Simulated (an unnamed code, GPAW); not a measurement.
# Reading EPR parameters

A 3d ion replaces Zn in ZnS, and the cell's charge is +0. A calculation (PBE+U, spin-orbit coupling in second variation, the unnamed code) gives:

* S: 5/2
* g: 2.0028 (isotropic)
* moment in its sphere: 4.26 μB

Q: Name the magnetic ion and its oxidation state.

The centre is Mn²⁺ on a Zn site. The spin sits on Mn, with 4 S at 2.40 Å round it. The site and the cell's charge make the ion 2+. The high-spin ion of that charge with S = 5/2 in this row is Mn²⁺ high-spin d⁵. Low-spin ions are left aside. The shift from the free-electron value is small, as for a half-filled shell without orbital momentum.

Run time: 54 s on 8 threads of Arm Neoverse V2, shared host (unnamed code, SCF, magnetic anisotropy and fields at the nuclei, PBE+U, spin-polarised, MnZn7S8, 16 atoms, k-mesh 2×2×2, cutoff 420 eV).

[Hosts, paths, dates, database ids (printed as entryN), source tags and the programs' standing remarks are cut or masked in the printed files.]
